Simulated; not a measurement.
# Pt_Ga in GaN (F-43m), charge 0

One charge state (0) of a substitutional impurity in GaN (F-43m), run in a cell of 54 host atoms with 1 Ga taken out and 1 Pt put in.

Calculated with an electronic-structure code; plane-wave PAW DFT, r2SCAN; relaxation and single points of a defect supercell.

## (1) Set-up

The cell holds 54 atoms: 26 Ga, 27 N and 1 Pt. Its edges and angles: a = 9.542 Å, b = 9.542 Å, c = 9.542 Å, α = 60.0°, β = 60.0°, γ = 60.0°. It derives from GaN (space group F-43m). Nearest the centre at fractional (0.333, 0.667, 0.667): Pt35 at 0.00 Å, N30 at 1.95 Å, N18 at 1.95 Å, N34 at 1.95 Å, N36 at 1.95 Å, Ga33 at 3.18 Å, Ga17 at 3.18 Å, Ga29 at 3.18 Å.

As a file:

```xyz
54
Lattice="0.0000 6.7473 6.7473 6.7473 0.0000 6.7473 6.7473 6.7473 0.0000" Properties=species:S:1:pos:R:3 pbc="T T T"
Ga    0.0000    0.0000    0.0000
N     1.1245    1.1245    1.1245
Ga    2.2491    2.2491    0.0000
N     3.3736    3.3736    1.1245
Ga    4.4982    4.4982    0.0000
N     5.6227    5.6227    1.1245
Ga    2.2491    0.0000    2.2491
N     3.3736    1.1245    3.3736
Ga    4.4982    2.2491    2.2491
N     5.6227    3.3736    3.3736
Ga    6.7473    4.4982    2.2491
N     7.8718    5.6227    3.3736
Ga    4.4982    0.0000    4.4982
N     5.6227    1.1245    5.6227
Ga    6.7473    2.2491    4.4982
N     7.8718    3.3736    5.6227
Ga    8.9964    4.4982    4.4982
N    10.1209    5.6227    5.6227
Ga    0.0000    2.2491    2.2491
N     1.1245    3.3736    3.3736
Ga    2.2491    4.4982    2.2491
N     3.3736    5.6227    3.3736
Ga    4.4982    6.7473    2.2491
N     5.6227    7.8718    3.3736
Ga    2.2491    2.2491    4.4982
N     3.3736    3.3736    5.6227
Ga    4.4982    4.4982    4.4982
N     5.6227    5.6227    5.6227
Ga    6.7473    6.7473    4.4982
N     7.8718    7.8718    5.6227
Ga    4.4982    2.2491    6.7473
N     5.6227    3.3736    7.8718
Ga    6.7473    4.4982    6.7473
N     7.8718    5.6227    7.8718
Pt    8.9964    6.7473    6.7473
N    10.1209    7.8718    7.8718
Ga    0.0000    4.4982    4.4982
N     1.1245    5.6227    5.6227
Ga    2.2491    6.7473    4.4982
N     3.3736    7.8718    5.6227
Ga    4.4982    8.9964    4.4982
N     5.6227   10.1209    5.6227
Ga    2.2491    4.4982    6.7473
N     3.3736    5.6227    7.8718
Ga    4.4982    6.7473    6.7473
N     5.6227    7.8718    7.8718
Ga    6.7473    8.9964    6.7473
N     7.8718   10.1209    7.8718
Ga    4.4982    4.4982    8.9964
N     5.6227    5.6227   10.1209
Ga    6.7473    6.7473    8.9964
N     7.8718    7.8718   10.1209
Ga    8.9964    8.9964    8.9964
N    10.1209   10.1209   10.1209
```

Screening for the image-charge correction: ε∞ = 6.00, ε0 = 10.56, computed on the host (DFPT, PBEsol, on the r2SCAN cell), and a cell off the functional's own equilibrium shifts the ionic part.

The cell's shortest repeat is 9.5 Å.

Spin is on, and the cell's moment is fixed at 1 μB.

## (2) Relaxing the atoms, r2SCAN

Each atom starts 0.05 Å or so off its site in a random direction: a symmetric start keeps its symmetry, and would miss off-centre moves and Jahn–Teller distortions. Forces are taken on a 2×2×2 shifted mesh. The electron count is odd, so at least one spin is unpaired; this run locks the moment at 1 μB.

The input, q0_M1.relax/input.yaml:

```yaml
crystal:
  lattice:
    - [0.0, 2.24909694, 2.24909694]
    - [2.24909694, 0.0, 2.24909694]
    - [2.24909694, 2.24909694, 0.0]
  atoms:
    - { symbol: Ga, position: [0.0, 0.0, 0.0] }
    - { symbol: "N", position: [0.25, 0.25, 0.25] }
  supercell: [3, 3, 3]
  defects: [{ substitution: { at: 34, symbol: Pt } }]
basis:
  ecutwfc: 500
  xc_grid: 2
hamiltonian:
  xc: r2scan
  pseudopotentials: { kind: paw, paw: { folder: soft_1 } }
kpoints:
  mp_grid: { grid: [2, 2, 2], shift: [0.5, 0.5, 0.5] }
magnetization:
  spin_polarized: true
  initial_magnetization: 1
  spin_locking: { lock_magnetization: hard }
scf:
  occupations: { method: fixed }
  max_iter: 60
output:
  forces: true
  charged_corrections: { epsilon: 6.0, static_epsilon: 10.56 }
relax:
  f_tol: 0.02
  max_steps: 80
  random_displacement: { amplitude: 0.05, seed: 153 }
checkpoint:
  write: "../q0_M1.relax.run"
  compress: false
  write_wavefunctions: true
  write_every: 100000
```

Started as:

```sh
$ dft run input.yaml --threads 4 --pin off --max-ram 15073MiB --backend cpu --events-out ev --progress --plain --runs-dir out
```

Numbers of over 12 decimals in the logs are rounded to 6 here.

The program printed:

```text
[... repeated set-up lines and file paths are left out, and long positions are rounded to six places ...]
Warning: This run holds its total moment fixed (magnetization.spin_locking.lock_magnetization: hard) and mixes its density by anderson or broyden (scf.mixing.algorithm, typed or taken by auto). [...]
Engine: dft, x86_64-unknown-linux-gnu
Pseudopotentials: kind: paw
Pseudopotential: Ga, paw, valence charge 13, recommended cutoff 500 eV (meta_gga), soft_1/Ga.paw
Pseudopotential: N, paw, valence charge 5, recommended cutoff 500 eV (meta_gga), soft_1/N.paw
Pseudopotential: Pt, paw, valence charge 18, recommended cutoff 500 eV (meta_gga), soft_1/Pt.paw
Functional definition: r2SCAN
  parameter k0 = 0.174
  parameter k1 = 0.065
  parameter a1 = 4.9479
  exchange = r2scan_x(k0 = k0, k1 = k1, a1 = a1)
  correlation = r2scan_c
Crystal: 54 atoms, lattice volume = 614.353 Å³
Basis set: ecut = 500 eV, 15593 PW (Γ), exchange–correlation on 144×144×144 points (8 copies of the dense FFT grid, shifted against one another)
Bands: 300, of which v1, the nominal top of the filled ones, is band 246 counted from 1 (245 counted from 0)
Symmetry: 1 space group operations
k-points: 4 of 8 (time reversal used)
Non-local potential: Ga, projectors of the file, l = 0: 2, l = 1: 2, l = 2: 3, l = 3: 1
Non-local potential: N, projectors of the file, l = 0: 2, l = 1: 2, l = 2: 1
Non-local potential: Pt, projectors of the file, l = 0: 3, l = 1: 2, l = 2: 2, l = 3: 1
PAW form: soft (Blöchl's): semilocal exchange-correlation on the pseudo side does not see the compensation charge
PAW frozen core: Ga, regenerated for the run's functional (the file was generated under x = pbe(κ = 0.804, μ = 0.219515), c = pbe(β = 0.066725))
PAW frozen core: N, regenerated for the run's functional (the file was generated under x = pbe(κ = 0.804, μ = 0.219515), c = pbe(β = 0.066725))
PAW frozen core: Pt, regenerated for the run's functional (the file was generated under x = pbe(κ = 0.804, μ = 0.219515), c = pbe(β = 0.066725))
PAW one-centre angular grid: Ga, 590 points (default); XC on 160 Gauss nodes
PAW one-centre angular grid: N, 302 points (default); XC on 160 Gauss nodes
PAW one-centre angular grid: Pt, 590 points (default); XC on 160 Gauss nodes
Initial density: superposition of atomic densities (chi_scale 0.1, normalization cell, long waves kept (reshape's long-wave potential 0.32 eV rms))
Starting moments: Σ|m| = 1 μB on 54 of 54 sites
Initial wavefunctions: pseudopotential atomic-orbital guess
Functional: x = r2scan, c = r2scan; τ floored in thin density (d = 2e-4 eV/Å³)
SCF iter   1: F=—  HF=-121526.710311 eV  |F-HF|=—  |Δ(HF+E_count)|=         —  Δρ=7.45e-2 (↑6.91e-2 ↓7.45e-2)  dr2=2.12e2  dr2_τ=3.40e0  dr2_m=1.06e-1  M=1.000 μB ∫|m|=1.012 μB  β_m=1.20  ethr=3.10e-3  ⟨swp⟩=4.2  Hψ=6393  notcnv=0  defer=410
preconditioner: auto → Resta (q_TF=auto, 2.628 Å⁻¹)  ε∞=4.4  [insulator: Δε(μ)=0.016 eV  Ē_g=17.730 eV  n_scr=168 (ndim 8)  ℏωp=32.9 eV  f_vac=0.000  ε∞_Penn≈4.4]
spin=Collinear: Resta preconditioning applied to the charge; magnetization (m = ρ↑ − ρ↓) channel mixes plain (no charge-response kernel on spin).
SCF iter   2: F=—  HF=-121503.895419 eV  |F-HF|=—  |Δ(HF+E_count)|=    2.28e1  Δρ=3.81e-2 (↑3.81e-2 ↓3.73e-2)  dr2=2.35e1  dr2_τ=1.69e0  dr2_m=1.19e-1  M=1.000 μB ∫|m|=1.081 μB  β_m=1.20  ethr=3.10e-3  ⟨swp⟩=4.0  Hψ=4683  notcnv=0  defer=420  κ⁻¹=1.0e0(r=1)
SCF iter   3: F=—  HF=-121502.666257 eV  |F-HF|=—  |Δ(HF+E_count)|=    1.23e0  Δρ=2.62e-2 (↑2.62e-2 ↓2.60e-2)  dr2=1.04e1  dr2_τ=4.02e-2  dr2_m=1.34e-2  M=1.000 μB ∫|m|=1.208 μB  β_m=1.20  ethr=3.10e-3  ⟨swp⟩=2.0  Hψ=2665  notcnv=0  defer=418  κ⁻¹=2.5e-2(r=2)
SCF iter   4: F=—  HF=-121502.234882 eV  |F-HF|=—  |Δ(HF+E_count)|=   4.31e-1  Δρ=1.23e-2 (↑1.22e-2 ↓1.23e-2)  dr2=2.13e0  dr2_τ=1.59e-2  dr2_m=1.19e-2  M=1.000 μB ∫|m|=1.650 μB  β_m=1.20  ethr=2.13e-3  ⟨swp⟩=2.5  Hψ=4174  notcnv=0  defer=420  κ⁻¹=4.8e-3(r=3)
SCF iter   5: F=—  HF=-121502.210158 eV  |F-HF|=—  |Δ(HF+E_count)|=   2.47e-2  Δρ=6.10e-3 (↑5.88e-3 ↓6.10e-3)  dr2=5.40e-1  dr2_τ=6.32e-3  dr2_m=4.77e-3  M=1.000 μB ∫|m|=2.002 μB  β_m=1.20  ethr=4.34e-4  ⟨swp⟩=2.6  Hψ=3973  notcnv=0  defer=420  κ⁻¹=7.2e-4(r=4)
SCF iter   6: F=—  HF=-121502.218591 eV  |F-HF|=—  |Δ(HF+E_count)|=   8.43e-3  Δρ=2.47e-3 (↑2.47e-3 ↓2.01e-3)  dr2=5.74e-2  dr2_τ=1.44e-3  dr2_m=6.69e-3  M=1.000 μB ∫|m|=2.146 μB  β_m=1.20  ethr=1.10e-4  ⟨swp⟩=3.0  Hψ=4228  notcnv=0  defer=420  κ⁻¹=1.1e-4(r=5)
SCF iter   7: F=—  HF=-121502.261262 eV  |F-HF|=—  |Δ(HF+E_count)|=   4.27e-2  Δρ=1.52e-3 (↑1.52e-3 ↓1.51e-3)  dr2=2.67e-2  dr2_τ=2.72e-4  dr2_m=9.63e-4  M=1.000 μB ∫|m|=2.093 μB  β_m=1.20  ethr=1.17e-5  ⟨swp⟩=3.0  Hψ=4384  notcnv=0  defer=420  κ⁻¹=5.6e-5(r=6)
SCF iter   8: F=—  HF=-121502.279049 eV  |F-HF|=—  |Δ(HF+E_count)|=   1.78e-2  Δρ=9.34e-4 (↑9.07e-4 ↓9.34e-4)  dr2=8.13e-3  dr2_τ=1.07e-4  dr2_m=5.25e-4  M=1.000 μB ∫|m|=2.075 μB  β_m=1.20  ethr=5.44e-6  ⟨swp⟩=3.0  Hψ=3996  notcnv=0  defer=420  κ⁻¹=1.3e-5(r=7)
SCF iter   9: F=—  HF=-121502.286253 eV  |F-HF|=—  |Δ(HF+E_count)|=   7.20e-3  Δρ=4.39e-4 (↑4.08e-4 ↓4.39e-4)  dr2=1.98e-3  dr2_τ=2.98e-5  dr2_m=1.89e-4  M=1.000 μB ∫|m|=2.087 μB  β_m=1.20  ethr=1.66e-6  ⟨swp⟩=3.0  Hψ=4052  notcnv=0  defer=420  κ⁻¹=3.1e-6(r=8)
SCF iter  10: F=—  HF=-121502.288273 eV  |F-HF|=—  |Δ(HF+E_count)|=   2.02e-3  Δρ=2.35e-4 (↑1.59e-4 ↓2.35e-4)  dr2=3.24e-4  dr2_τ=8.56e-6  dr2_m=6.29e-5  M=1.000 μB ∫|m|=2.092 μB  β_m=1.20  ethr=4.02e-7  ⟨swp⟩=3.0  Hψ=4100  notcnv=0  defer=420  κ⁻¹=1.8e-5(r=8)
SCF iter  11: F=—  HF=-121502.289026 eV  |F-HF|=—  |Δ(HF+E_count)|=   7.52e-4  Δρ=1.69e-4 (↑1.22e-4 ↓1.69e-4)  dr2=1.78e-4  dr2_τ=3.99e-6  dr2_m=2.89e-5  M=1.000 μB ∫|m|=2.089 μB  β_m=1.20  ethr=6.60e-8  ⟨swp⟩=2.6  Hψ=3983  notcnv=0  defer=420  κ⁻¹=6.0e-6(r=8)
SCF iter  12: F=—  HF=-121502.289821 eV  |F-HF|=—  |Δ(HF+E_count)|=   7.95e-4  Δρ=6.18e-5 (↑5.20e-5 ↓6.18e-5)  dr2=3.15e-5  dr2_τ=7.55e-7  dr2_m=5.62e-6  M=1.000 μB ∫|m|=2.086 μB  β_m=1.20  ethr=3.63e-8  ⟨swp⟩=3.0  Hψ=4488  notcnv=0  defer=420  κ⁻¹=8.4e-6(r=8)
SCF iter  13: F=—  HF=-121502.289926 eV  |F-HF|=—  |Δ(HF+E_count)|=   1.05e-4  Δρ=3.41e-5 (↑3.41e-5 ↓3.19e-5)  dr2=1.18e-5  dr2_τ=2.15e-7  dr2_m=1.37e-6  M=1.000 μB ∫|m|=2.085 μB  β_m=1.20  ethr=2.04e-9  ⟨swp⟩=4.5  Hψ=8328  notcnv=0  κ⁻¹=7.7e-6(r=8)
SCF iter  14: F=—  HF=-121502.289959 eV  |F-HF|=—  |Δ(HF+E_count)|=   3.37e-5  Δρ=1.65e-5 (↑1.65e-5 ↓1.40e-5)  dr2=2.91e-6  dr2_τ=5.01e-8  dr2_m=3.42e-7  M=1.000 μB ∫|m|=2.085 μB  β_m=1.20  ethr=2.04e-9  ⟨swp⟩=4.0  Hψ=8330  notcnv=0  κ⁻¹=6.3e-5(r=8)
[...]
relax step   6: F+E_penalty+E_count = -121504.34884502 eV  Δ(F+E_penalty+E_count) = -4.223e-4 eV  max|allowed force component| = 2.163e-2 eV/Å  Δτ_max = 0.0070 Å  (8 SCF iters, accepted)
relax step   7: F+E_penalty+E_count = -121504.34903870 eV  Δ(F+E_penalty+E_count) = -1.937e-4 eV  max|allowed force component| = 1.602e-2 eV/Å  Δτ_max = 0.0076 Å  (8 SCF iters, accepted)
SCF iter   1: F=—  HF=-121504.344139 eV  |F-HF|=—  |Δ(HF+E_count)|=         —  Δρ=3.49e-4 (↑3.45e-4 ↓3.49e-4)  dr2=8.99e-4  dr2_τ=2.68e-3  dr2_m=2.83e-4  M=1.000 μB ∫|m|=2.375 μB  β_m=1.20  ethr=1.72e-6  ⟨swp⟩=5.0  Hψ=5470  notcnv=0  defer=420
SCF iter   2: F=—  HF=-121504.349133 eV  |F-HF|=—  |Δ(HF+E_count)|=   4.99e-3  Δρ=1.87e-4 (↑1.87e-4 ↓1.81e-4)  dr2=3.48e-4  dr2_τ=6.80e-6  dr2_m=9.89e-6  M=1.000 μB ∫|m|=2.375 μB  β_m=1.20  ethr=1.83e-7  ⟨swp⟩=2.0  Hψ=4600  notcnv=0  defer=420  κ⁻¹=1.0e0(r=1)
SCF iter   3: F=—  HF=-121504.349139 eV  |F-HF|=—  |Δ(HF+E_count)|=   5.23e-6  Δρ=1.27e-4 (↑1.25e-4 ↓1.27e-4)  dr2=1.58e-4  dr2_τ=2.68e-6  dr2_m=2.15e-6  M=1.000 μB ∫|m|=2.375 μB  β_m=1.20  ethr=7.08e-8  ⟨swp⟩=2.0  Hψ=3968  notcnv=0  defer=396  κ⁻¹=1.6e-2(r=2)
SCF iter   4: F=—  HF=-121504.349163 eV  |F-HF|=—  |Δ(HF+E_count)|=   2.46e-5  Δρ=3.97e-5 (↑3.97e-5 ↓3.56e-5)  dr2=1.30e-5  dr2_τ=3.70e-7  dr2_m=4.20e-7  M=1.000 μB ∫|m|=2.375 μB  β_m=1.20  ethr=3.23e-8  ⟨swp⟩=2.0  Hψ=3968  notcnv=0  defer=396  κ⁻¹=2.2e-3(r=3)
SCF iter   5: F=—  HF=-121504.349120 eV  |F-HF|=—  |Δ(HF+E_count)|=   4.36e-5  Δρ=1.86e-5 (↑1.86e-5 ↓1.68e-5)  dr2=3.29e-6  dr2_τ=6.94e-8  dr2_m=6.91e-8  M=1.000 μB ∫|m|=2.375 μB  β_m=1.20  ethr=2.65e-9  ⟨swp⟩=2.0  Hψ=3968  notcnv=0  defer=396  κ⁻¹=5.0e-4(r=4)
SCF iter   6: F=—  HF=-121504.349123 eV  |F-HF|=—  |Δ(HF+E_count)|=   3.28e-6  Δρ=9.19e-6 (↑9.19e-6 ↓8.61e-6)  dr2=9.50e-7  dr2_τ=1.65e-8  dr2_m=3.68e-8  M=1.000 μB ∫|m|=2.375 μB  β_m=1.20  ethr=6.70e-10  ⟨swp⟩=2.0  Hψ=3968  notcnv=0  defer=396  κ⁻¹=1.0e-4(r=5)
SCF iter   7: F=—  HF=-121504.349123 eV  |F-HF|=—  |Δ(HF+E_count)|=   5.83e-7  Δρ=2.88e-6 (↑2.88e-6 ↓2.67e-6)  dr2=1.16e-7  dr2_τ=1.82e-9  dr2_m=2.26e-9  M=1.000 μB ∫|m|=2.375 μB  β_m=1.20  ethr=1.93e-10  ⟨swp⟩=2.0  Hψ=3968  notcnv=0  defer=396  κ⁻¹=2.5e-5(r=6)
SCF iter   8: F=-121504.349124 eV  HF=-121504.349123 eV  |F-HF|=1.15e-7  |Δ(HF+E_count)|=   1.65e-8  Δρ=2.00e-6 (↑2.00e-6 ↓1.88e-6)  dr2=3.56e-8  dr2_τ=8.43e-10  dr2_m=8.70e-10  M=1.000 μB ∫|m|=2.375 μB  ethr=2.04e-11  ⟨swp⟩=3.0  Hψ=6360  notcnv=0
SCF 8 converged in 8 iterations: F = -121504.349124 eV  dr2 = 3.56e-8
relax step   8: F+E_penalty+E_count = -121504.34912353 eV  Δ(F+E_penalty+E_count) = -8.483e-5 eV  max|allowed force component| = 5.611e-3 eV/Å  Δτ_max = 0.0081 Å  (8 SCF iters, accepted)
NSCF: frozen V_eff on 4 k-points
the band table was solved once a step of the walk had ended and its energy, with any forces and stress, was formed, with the checks that follow a solve (9234 applications of the Hamiltonian). They found nothing against the state; [...]
iter 1 solved again at ethr=7.25e-12 eV; its pass at ethr=3.10e-3 eV (dr2=3.56e-8 eV) is discarded
SCF iter   1: F=—  HF=-121504.349123 eV  |F-HF|=—  |Δ(HF+E_count)|=         —  Δρ=1.99e-6 (↑1.99e-6 ↓1.88e-6)  dr2=3.56e-8  dr2_τ=8.42e-10  dr2_m=8.66e-10  M=1.000 μB ∫|m|=2.375 μB  β_m=1.20  ethr=7.25e-12  ⟨swp⟩=1.0  Hψ=6656  notcnv=0
SCF iter   2: F=-121504.349124 eV  HF=-121504.349123 eV  |F-HF|=5.77e-8  |Δ(HF+E_count)|=   6.72e-8  Δρ=1.44e-6 (↑1.44e-6 ↓1.32e-6)  dr2=2.00e-8  dr2_τ=4.20e-10  dr2_m=4.72e-10  M=1.000 μB ∫|m|=2.375 μB  ethr=7.25e-12  ⟨swp⟩=3.0  Hψ=6360  notcnv=0
SCF 9 converged in 2 iterations: F = -121504.349124 eV  dr2 = 2.00e-8
NSCF: frozen V_eff on 4 k-points
the band table was solved once a step of the walk had ended and its energy, with any forces and stress, was formed, with the checks that follow a solve (7146 applications of the Hamiltonian). They found nothing against the state; [...]
SCF converged after 2 iterations
Stability not checked: this state was not tested for a lower state beside it, because the mixer in use, unlike msr1, does not test its closes by its own steps (another_mixer; see scf.mixing.algorithm and scf.lower_state_search)
Magnetization: 1.0000 μB (246.0000 up, 245.0000 down)
Absolute magnetization: 2.4173 μB (∫|ρ↑−ρ↓|, with the PAW one-centre terms)
Spin contamination: 0.9368 ħ² per cell (⟨S²⟩ above its minimum at these occupations)
Per-site moments (μB) at R_I (Å): [(0.000108855, 0.803413), (-0.000413329, 0.803489), (7.438788512819007e-5, 0.803412), [... 51 left out ...]
Free energy (F): -121504.349124 eV
Harris-Foulkes:  -121504.349123 eV  (|F-HF|=5.77e-8)
Internal energy: -121504.349124 eV  (E = F + TS)
E sigma→0 (E₀):  -121504.349124 eV
Fermi energy:    10.795973 (↑ 10.779219, ↓ 10.795973) eV
--- Per-component energies (eV) ---
  E_band       = -629.101942
  E_kinetic    = 6982.622604
  E_local      = -38733.156541  (includes V_loc(G=0)·N_el)
  E_nonlocal   = -1136.488746
  E_hartree    = 24082.999262
  E_xc         = -3291.552514
  E_vxc        = -4024.189585  (∫ρ·V_xc dr)
  E_paw        = -65316.662748  (= ΣΔE_a)
  E_vpaw       = -12107.204473  (= ΣTr[D̂ρ^β])
  E_aug_tail   = 0.001145  (compensation charges beyond the density's cutoff)
  E_vtau       = 223.315267  (kinetic-family band-sum trace: ∫τ·v_τ [+ j·A + Jᵃ·Aᵃ] dr)
  E_ewald      = -44074.102018
  E_core_change = -18.009565  (= ΣΔE_core)
  E_smearing   = -0.000000  (= −TS)
  E_closure    = 0.000000  (closes the sum)
  Σ components = -121504.349124   (vs F -121504.349124, Δ=0.00e0)
--- Forces (eV/Å), atoms counted from 1 ---
  atom   1  Ga     0.00095159     0.00009553    -0.00083160
  atom   2  N      0.00093501    -0.00016633    -0.00005449
  [... 14 atoms left out ...]
  atom  17  Ga     0.00104060    -0.00352387    -0.00150850
  atom  18  N     -0.00253235    -0.00051938     0.00284038
  [... 6 atoms left out ...]
  atom  25  Ga     0.00140233     0.00078963    -0.00061556
  [... 3 atoms left out ...]
  atom  29  Ga    -0.00071893     0.00047959     0.00068693
  atom  30  N     -0.00216327     0.00200445    -0.00167875
  [... 2 atoms left out ...]
  atom  33  Ga    -0.00031796     0.00074320    -0.00022391
  atom  34  N      0.00164047    -0.00198798     0.00183093
  atom  35  Pt     0.00048401    -0.00124817    -0.00403783
  atom  36  N      0.00208253     0.00178081     0.00557868
  [... 10 atoms left out ...]
  atom  47  Ga    -0.00146470     0.00047741     0.00201691
  [... 7 atoms left out ...]
  max |Σ_I F_I| component: 6.95e-3 eV/Å
--- Band table (eV; the first three rows and the last of 8) ---
  k-point 0 ↑: bands = ["-90.2025", "-43.9582", "-43.9491", "-43.4912", [... 292 left out ...] "18.9786", "19.1663", "19.2840", "19.6143"]
  k-point 1 ↑: bands = ["-90.2025", "-43.9581", "-43.9491", "-43.4912", [... 292 left out ...] "18.8148", "18.9256", "19.3129", "19.5825"]
  [... further k-points left out ...]
--- Relaxed structure (8 steps of the walk, 8 accepted, 0 SCFs on fresh bases) ---
  F+E_penalty+E_count = -121504.34912353 eV   max|allowed force component| = 5.611e-3 eV/Å
  atoms:
    - { symbol: Ga, position: [0.000296, -0.000316, -0.000211] }
    - { symbol: N, position: [0.083807, 0.082937, 0.083034] }
    [... 14 atoms left out ...]
    - { symbol: Ga, position: [-0.000406, 0.665671, 0.665801] }
    - { symbol: N, position: [0.066485, 0.755310, 0.755454] }
    [... 6 atoms left out ...]
    - { symbol: Ga, position: [0.332913, 0.331683, 0.002217] }
    [... 3 atoms left out ...]
    - { symbol: Ga, position: [0.332808, 0.331778, 0.665610] }
    - { symbol: N, position: [0.422836, 0.397803, 0.755736] }
    [... 2 atoms left out ...]
    - { symbol: Ga, position: [0.332814, 0.665495, 0.331802] }
    - { symbol: N, position: [0.422937, 0.755681, 0.397644] }
    - { symbol: Pt, position: [0.340076, 0.666281, 0.665877] }
    - { symbol: N, position: [0.423261, 0.756968, 0.757147] }
    [... 10 atoms left out ...]
    - { symbol: Ga, position: [0.669266, 0.331892, 0.665693] }
    [... 7 atoms left out ...]
```

The job ended after 15 min (4 threads of Intel Xeon Platinum 8259CL at 2.50GHz (Skylake/Cascade Lake), shared host; peak memory 6.3 GiB).

Step by step:

| step | energy less that of the first step (eV) | largest force component (eV/Å) |
| --- | --- | --- |
| 1 | 0.0000 | 2.7855 |
| 2 | -1.6675 | 1.0655 |
| 3 | -2.0500 | 0.1016 |
| 4 | -2.0525 | 0.1926 |
| 5 | -2.0585 | 0.0559 |
| 6 | -2.0589 | 0.0216 |
| 7 | -2.0591 | 0.0160 |
| 8 | -2.0592 | 0.0056 |

The atoms that moved most (Å, from the sites as typed, ahead of the random displacement, the mean shift of all atoms taken out):

| atom | dx | dy | dz | length |
| --- | --- | --- | --- | --- |
| N36 | 0.099 | 0.091 | 0.091 | 0.162 |
| N34 | -0.086 | -0.088 | 0.080 | 0.146 |
| N30 | -0.085 | 0.079 | -0.087 | 0.144 |
| N18 | 0.077 | -0.078 | -0.079 | 0.135 |
| Pt35 | -0.004 | 0.039 | 0.042 | 0.057 |
| Ga31 | 0.020 | 0.017 | -0.013 | 0.029 |
| Ga23 | 0.020 | -0.013 | 0.017 | 0.029 |
| Ga33 | -0.014 | -0.015 | -0.012 | 0.024 |

The largest force component ends at 0.0056 eV/Å, within the tolerance of 0.02 eV/Å. The energy fell by 2.06 eV, counted from the randomly displaced start.

Neighbours of Pt35 at the end:

| atom | distance (Å) |
| --- | --- |
| N36 | 2.066 |
| N34 | 2.091 |
| N30 | 2.093 |
| N18 | 2.132 |
| Ga53 | 3.145 |
| Ga51 | 3.165 |
| Ga47 | 3.166 |
| Ga23 | 3.180 |
| Ga31 | 3.183 |
| Ga21 | 3.198 |
| Ga25 | 3.202 |
| Ga5 | 3.225 |
| Ga33 | 3.227 |
| Ga13 | 3.227 |
| Ga29 | 3.228 |

(Continued in part 2 of 2.)

[Logs are printed without paths, hosts, clocks, repeated set-up lines and the standing remarks that a program may print on its own settings, such as how far it seeks lower states.]

[Hosts, paths, dates, database ids (printed as entryN), source tags and the programs' standing remarks are cut or masked in the printed files.]

[A defect's name tells the site on which it was built; relaxed atoms can leave that site.]

[For some hosts the program warned that the k-mesh of the response run may be too coarse for force constants and the static dielectric constant; such warnings are not shown here.]
